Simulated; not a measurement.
# Calculated records

AlP (F-43m): thermal expansion from first principles. It takes space group F-43m (No. 216, cubic). Conventional cell: a = 5.544 Å, b = 5.544 Å, c = 5.544 Å, α = 90.00°, β = 90.00°, γ = 90.00°. Nearest to Al lie 4 P at 2.40 Å. Nearest to P lie 4 Al at 2.40 Å. Farther neighbours are not listed. The calculation used DFT RPBE, scalar-relativistic, plane waves, PAW, with cutoff 487.2 eV, 8×8×8 k-mesh, fixed occupations, highest temperature 800 K, 4×4×4 q-mesh in one of its runs. The settings of these figures are RPBE, 487.2 eV, k 8×8×8, q 4×4×4. The volume expansion coefficient at 298 K is 12.46 1e-6/K and the C_P at 298 K is 20.88 J/mol-atom/K. The entropy at 298 K is 21.37 J/mol-atom/K and the isothermal bulk modulus at 298 K is 76.07 GPa. The Grüneisen parameter at 298 K is 0.5873. The volume at 298 K is 21.44 Å³/atom. The principal linear expansion coefficients at 298 K are 4.153, 4.153, 4.153 1e-6/K. It took 4 runs, 3.8 min in all on 4 threads of Arm Neoverse V2, shared host (the runs of this entry). Near room temperature AlP expands by 12.5 × 10⁻⁶/K in volume by RPBE, with C_P = 20.9 J/(mol K) per mole of atoms and B_T = 76.1 GPa. At low temperature the volume shrinks on warming, because modes with negative Grüneisen parameters outweigh the rest; the coefficient turns positive near 90 K. The database entry behind the starting cell differs from later determinations by our own check (0.1 to 0.3 % short, probably kX units). The program's warnings: phonon interpolation lacks quadrupole term and thermal expansion settings.

[Hosts, paths, dates, database ids (printed as entryN), source tags and the programs' standing remarks are cut or masked in the printed files.]

[A step with changed settings may run another functional than the one named; its input shows which.]
